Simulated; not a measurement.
# NiSe2 (model structure) sheet: optical absorption, part 2 of 2

Aim: how much light one layer of NiSe2 (model structure) absorbs, and at which energies. The structure is a model built here, which may or may not match a known phase.

DFT, PBE, plane-wave PAW, default files, scalar-relativistic, independent-particle optical response without local fields.

So far: The structure; Relaxation.

## 3. Ground state and bands

First the ground state: is it a metal or has it a gap?

This step: DFT, PBE, plane-wave PAW, default files, scalar-relativistic, ground state.

The cell differs from the one that the last finished run ended in (c 28.717 → 17.490 Å).

input.yaml reads:

```yaml
crystal:
  lattice:
    - [3.5350271933, 0.0, 0.0]
    - [-1.7675135966, 3.0614233524, 0.0]
    - [0.0, 0.0, 17.49]
  atoms:
    - { symbol: Se, position: [0.0, 0.0, 0.571130099] }
    - { symbol: Se, position: [0.6666666667, 0.3333333333, 0.428869901] }
    - { symbol: Ni, position: [0.3333333333, 0.6666666667, 0.5], spin: 1.0 }
magnetization:
  spin_polarized: true
kpoints:
  mp_grid: { grid: [9, 9, 1] }
  band_path:
    path:
      - [0.0, 0.0, 0.0]
      - [0.5, 0.0, 0.0]
      - [0.33333333, 0.33333333, 0.0]
      - [0.0, 0.0, 0.0]
    npoints: 20
scf:
  occupations: { method: fermi_dirac, width: 0.05 }
  n_extra_bands: 7
hamiltonian:
  xc: pbe
  pseudopotentials: { kind: paw }
output:
  forces: true
  stress: true
  populations: true
  write_bands: true
```

Run with:

```sh
> dft run input.yaml --threads 4 --pin off --max-ram 8192MiB --backend cpu --events-out ev --progress --plain --runs-dir out
```

Numbers of over 12 decimals in the logs are rounded to 6 here.

What it wrote:

```text
[...]
Crystal: 3 atoms, lattice volume = 189.281 Å³
Basis set: ecut = 420 eV, 3665 PW (Γ), exchange–correlation on 48×48×240 points (8 copies of the dense FFT grid, shifted against one another)
Bands: 32, of which v1, the nominal top of the filled ones, is band 25 counted from 1 (24 counted from 0)
Symmetry: 12 space group operations
[...]
k-points: 12 of 81
[...]
Starting moments: Σ|m| = 1 μB on 1 of 3 sites
[...]
SCF iter  12: F=-16778.613637 eV  HF=-16778.613637 eV  |F-HF|=1.46e-11  |Δ(HF+E_count)|=   1.82e-9  Δρ=8.49e-8 (↑8.49e-8 ↓4.70e-8)  dr2=2.52e-11  dr2_m=2.70e-12  M=-0.000 μB ∫|m|=0.000 μB  ethr=1.25e-11  ⟨swp⟩=9.5  Hψ=2948  notcnv=0
SCF 1 converged in 12 iterations: F = -16778.613637 eV  dr2 = 2.52e-11
[...]
NSCF: frozen V_eff on 61 k-points
SCF converged after 12 iterations
Magnetization: -0.0000 μB (25.0000 up, 25.0000 down)
Absolute magnetization: 0.0000 μB (∫|ρ↑−ρ↓|, with the PAW one-centre terms)
[...]
Per-site moments (μB) at R_I (Å): [(-4.2152857293662627e-7, 0.985967), (-4.215285729494363e-7, 0.985967), (1.2571698767379584e-6, 0.985967)]
Free energy (F): -16778.613637 eV
[...]
Internal energy: -16778.609074 eV  (E = F + TS)
E sigma→0 (E₀):  -16778.611356 eV
Entropy (-TS):   -0.004563 eV (-1.521 meV/atom)
Fermi energy:    -0.167911 eV
[...]
--- Forces (eV/Å), atoms counted from 1 ---
  atom   1  Se     0.00000000     0.00000000    -0.00165748
  atom   2  Se    -0.00000000    -0.00000000     0.00165748
  atom   3  Ni     0.00000000    -0.00000000     0.00000000
  max |Σ_I F_I| component: 2.17e-19 eV/Å
--- Stress (GPa, compression-positive) ---
        0.000223      -0.000000       0.000000
       -0.000000       0.000223       0.000000
        0.000000       0.000000      -0.003425
  P = ⅓ Tr σ = -0.0010 GPa (-0.010 kbar)
--- Band table (eV; the first three rows and the last of 24) ---
  k-point 0 ↑: bands = [... 21 lower, -1.8428, -1.1176, -0.2173, -0.2173, 1.3379, 1.3379, 4.0361, 4.4904, ... 3 higher]
  k-point 1 ↑: bands = [... 21 lower, -2.0012, -0.9380, -0.7726, -0.4251, 0.7004, 1.2788, 4.3047, 4.6736, ... 3 higher]
  k-point 2 ↑: bands = [... 21 lower, -2.3135, -1.4815, -0.9667, -0.7429, -0.0423, 1.2022, 4.8326, 5.1068, ... 3 higher]
  k-point 11 ↓: bands = [... 21 lower, -3.2263, -2.5022, -1.8604, -1.8604, 0.3039, 0.3039, 5.8439, 7.5128, ... 3 higher]
--- Löwdin populations: 3 sites ---
  site symbol       q [e]    m [muB]
     0     Se     16.2105    -0.0000
     1     Se     16.2105    -0.0000
     2     Ni     17.3451     0.0000
  spilling = 0.004680 (of n_electrons = 50.000000)
```

The job ended after 7.6 s (4 threads of Arm Neoverse V2, shared host; peak memory 0.65 GiB).

The column dr2 measures how far the density is from self-consistency, as an energy; F and HF (Harris–Foulkes) agree once it is small.

This step gave:

```
free energy         : -16778.6136 eV
Fermi energy        : -0.1679 eV
gap by band count   : 0.1750 eV
electrons           : 50
symmetry operations : 12
gap on the path     : 0.1783 eV
```

There is a gap, 0.18 eV on the path, so no carriers' term is needed.

Both spins together. The electronic bands at the labelled points (eV, zero at the Fermi level; v1 is the highest filled band, c1 the lowest empty one):

| point | v4 | v3 | v2 | v1 | c1 | c2 | c3 | c4 |
| --- | --- | --- | --- | --- | --- | --- | --- | --- |
| Γ | -0.05 | -0.05 | -0.05 | -0.05 | 1.51 | 1.51 | 1.51 | 1.51 |
| halfway | -0.96 | -0.96 | -0.75 | -0.75 | 0.20 | 0.20 | 1.36 | 1.36 |
| M | -2.05 | -2.05 | -2.04 | -2.04 | 0.87 | 0.87 | 1.32 | 1.32 |
| halfway | -1.82 | -1.82 | -1.66 | -1.66 | 0.57 | 0.57 | 0.82 | 0.82 |
| K | -1.69 | -1.69 | -1.69 | -1.69 | 0.47 | 0.47 | 0.47 | 0.47 |
| halfway | -1.51 | -1.51 | -0.59 | -0.59 | 0.48 | 0.48 | 0.73 | 0.73 |
| Γ | -0.05 | -0.05 | -0.05 | -0.05 | 1.51 | 1.51 | 1.51 | 1.51 |

## 4. Spectrum

With the density converged, the vertical transitions are summed over the zone.

This step: DFT, PBE, plane-wave PAW, default files, scalar-relativistic, independent-particle optical response without local fields.

input.yaml reads:

```yaml
crystal:
  lattice:
    - [3.5350271933, 0.0, 0.0]
    - [-1.7675135966, 3.0614233524, 0.0]
    - [0.0, 0.0, 17.49]
  atoms:
    - { symbol: Se, position: [0.0, 0.0, 0.571130099] }
    - { symbol: Se, position: [0.6666666667, 0.3333333333, 0.428869901] }
    - { symbol: Ni, position: [0.3333333333, 0.6666666667, 0.5] }
kpoints:
  mp_grid: { grid: [9, 9, 1] }
scf:
  occupations: { method: gaussian, width: 0.02 }
hamiltonian:
  xc: pbe
  pseudopotentials: { kind: paw }
output:
  optics:
    e_range: [0, 12]
    de: 0.05
    sigma: 0.1
    nscf_kmesh: { grid: [15, 15, 1] }
    bands: { spectra_wanted_up_to: 12 }
```

What it wrote:

```text
[...]
Crystal: 3 atoms, lattice volume = 189.281 Å³
Basis set: ecut = 420 eV, 3665 PW (Γ)
Bands: 30, of which v1, the nominal top of the filled ones, is band 25 counted from 1 (24 counted from 0)
Symmetry: 12 space group operations
[...]
k-points: 12 of 81
[...]
SCF iter   1: F=—  HF=-16778.619790 eV  |F-HF|=—  |Δ(HF+E_count)|=         —  Δρ=7.49e-3  dr2=9.34e-2  ethr=1.77e-3  ⟨swp⟩=8.9  Hψ=1712  notcnv=0
[...]
SCF iter  10: F=-16778.612025 eV  HF=-16778.612025 eV  |F-HF|=6.55e-11  |Δ(HF+E_count)|=  4.37e-11  Δρ=6.17e-8  dr2=8.76e-12  ethr=1.00e-12  ⟨swp⟩=8.8  Hψ=1559  notcnv=0
SCF 1 converged in 10 iterations: F = -16778.612025 eV  dr2 = 8.76e-12
[...]
output.optics: what the bands over the 56 summed would add to eps1, eps2 and the energy-loss function is held between a lower and an upper bound (9 Lanczos steps). eps1, eps2 and their loss function (loss_summed_bands) are given on every row as the summed bands alone make them. Along an axis, on a row where the two bounds hold the loss function to about 1 % of the greater of itself and 0.5 % of |1/eps|, its cell (loss_completed) is given, with the completed eps1 and eps2 that it is formed of (a cell that is left empty reads nan in the table and null in the record). The two bounds hold it so along every axis on all 241 rows up to 12.000 eV. [rest of the remark cut]
SCF converged after 10 iterations
Free energy (F): -16778.612025 eV
[...]
Internal energy: -16778.612025 eV  (E = F + TS)
E sigma→0 (E₀):  -16778.612025 eV
Fermi energy:    -0.124603 eV
[...]
--- Band table (eV; the first three rows and the last of 12) ---
  k-point 0: bands = [... 21 lower, -1.8414, -1.1119, -0.2080, -0.2080, 1.3435, 1.3435, 4.0385, 4.4956, ... 1 higher]
  k-point 1: bands = [... 21 lower, -1.9990, -0.9325, -0.7657, -0.4167, 0.7058, 1.2848, 4.3067, 4.6786, ... 1 higher]
  k-point 2: bands = [... 21 lower, -2.3115, -1.4791, -0.9601, -0.7363, -0.0387, 1.2085, 4.8355, 5.1108, ... 1 higher]
  k-point 11: bands = [... 21 lower, -3.2173, -2.5018, -1.8592, -1.8592, 0.3083, 0.3083, 5.8490, 7.5170, ... 1 higher]
```

Wall time 27 s (4 threads); peak memory 1.1 GiB.

Read-outs, printed or worked out from the files:

- static polarisability along x: 19.89 Å
- onset (0.5 % absorbance, or the direct gap if higher): 0.6383 eV
- strongest absorbance peak: 1.093 eV
- peak absorbance: 18.59 %
- least direct gap on the mesh: 0.6383 eV
- bands summed: 56
- spectra valid up to: 18.24 eV
- program's estimate of the k-sum error in Im epsilon: 0.06 %
- electrons in the f-sum: 15.89

The absorbance of the free sheet, E ∥ x or y by photon energy; read off at these points:

photon energy (eV), absorbance of the free sheet, E ∥ x or y (%) and a bar:
```
    0.250        0.0 
    0.500        0.2 
    0.750       10.5 #################
    1.000       16.9 ###########################
    1.100       18.6 ##############################
    1.250       14.7 ########################
    1.500       11.5 ###################
    1.750        8.6 ##############
    2.000        7.8 #############
    2.250        7.8 #############
    2.500        7.7 ############
    2.750       10.5 #################
    2.850       11.4 ##################
    3.000       10.2 #################
    3.250        6.8 ###########
    3.500        7.8 #############
    3.600        8.6 ##############
    3.750        5.5 #########
    4.000        3.0 #####
    4.250        4.3 #######
    4.500        3.3 #####
    4.750        4.2 #######
    5.000        5.6 #########
    5.250        4.9 ########
    5.500        4.1 #######
    5.750        5.0 ########
    6.000        4.4 #######
    6.250        8.1 #############
    6.500       10.0 ################
    6.750        9.2 ###############
    7.000       10.8 #################
    7.250       11.5 ###################
    7.350       11.8 ###################
    7.500       10.1 ################
    7.750        9.7 ################
    8.000        8.5 ##############
    8.250        7.3 ############
    8.500        7.3 ############
    8.750        8.4 ##############
    9.000        8.3 #############
    9.250        9.4 ###############
    9.500        8.6 ##############
    9.750        9.8 ################
   10.000       11.3 ##################
   10.250       12.9 #####################
   10.500       10.4 #################
   10.750       10.1 ################
   11.000       10.8 ##################
   11.250       10.1 ################
   11.500       10.8 #################
   11.750       11.1 ##################
   12.000        9.0 ###############
```

Im polarisability per area, E ∥ x or y against photon energy; read off at these points:

| photon energy (eV) | Im polarisability per area, E ∥ x or y (Å) |
| --- | --- |
| 0.0 | 0 |
| 0.5 | 0.751 |
| 1.0 | 32.2 |
| 1.5 | 13.6 |
| 2.0 | 6.67 |
| 2.5 | 5.24 |
| 3.0 | 6.00 |
| 3.5 | 3.82 |
| 4.0 | 1.20 |
| 4.5 | 1.18 |
| 5.0 | 1.86 |
| 5.5 | 1.21 |
| 6.0 | 1.20 |
| 6.5 | 2.68 |
| 7.0 | 2.72 |
| 7.5 | 2.37 |
| 8.0 | 1.82 |
| 8.5 | 1.46 |
| 9.0 | 1.57 |
| 9.5 | 1.55 |
| 10.0 | 2.00 |
| 10.5 | 1.75 |
| 11.0 | 1.74 |
| 11.5 | 1.66 |
| 12.0 | 1.31 |

Re polarisability per area, E ∥ x or y against photon energy:

| photon energy (eV) | Re polarisability per area, E ∥ x or y (Å) |
| --- | --- |
| 0.0 | 19.9 |
| 0.5 | 28.9 |
| 1.0 | 12.4 |
| 1.5 | -3.15 |
| 2.0 | -1.97 |
| 2.5 | -0.401 |
| 3.0 | -2.56 |
| 3.5 | -1.84 |
| 4.0 | -1.52 |
| 4.5 | -0.815 |
| 5.0 | -0.151 |
| 5.5 | 0.330 |
| 6.0 | 1.04 |
| 6.5 | 0.741 |
| 7.0 | 0.259 |
| 7.5 | -0.695 |
| 8.0 | -0.844 |
| 8.5 | -0.271 |
| 9.0 | -0.359 |
| 9.5 | -0.134 |
| 10.0 | -0.303 |
| 10.5 | -0.834 |
| 11.0 | -0.744 |
| 11.5 | -0.883 |
| 12.0 | -1.28 |

## 5. Summary of results

* gap on the path: 0.178 eV
* static polarisability along x: 19.9 Å
* onset (0.5 % absorbance, or the direct gap if higher): 0.638 eV
* strongest absorbance peak: 1.09 eV
* peak absorbance: 18.6 %

In words: At this level (PBE, independent particles) the NiSe2 sheet has a static in-plane polarisability of 19.89 Å and absorbs 7.8 % of green light at normal incidence. Lines 0.1 eV wide carry a tail of absorption under the direct gap, past the threshold already at 0.52 eV. In the base run the highest peak of the absorbance is 18.6 % of normally incident light, at 1.09 eV (E ∥ x, up to 12 eV). Excitons and phonon-assisted transitions are missing, and so are local fields; PBE gaps are as a rule too small, which pulls the onset down and the polarisability up. In the base run ε includes the program's bounded estimate of what the bands above those summed add. The run has no spin polarisation. A start with parallel moments lost them; other magnetic orders weren't tried. In the base run the cell is 17.5 Å high, and the in-plane polarisability is (ε − 1) times that height over 4π; a run in another cell uses its own height.

[Logs are printed without paths, hosts, clocks, repeated set-up lines and the standing remarks that a program may print on its own settings, such as how far it seeks lower states.]

[Hosts, paths, dates, database ids (printed as entryN), source tags and the programs' standing remarks are cut or masked in the printed files.]
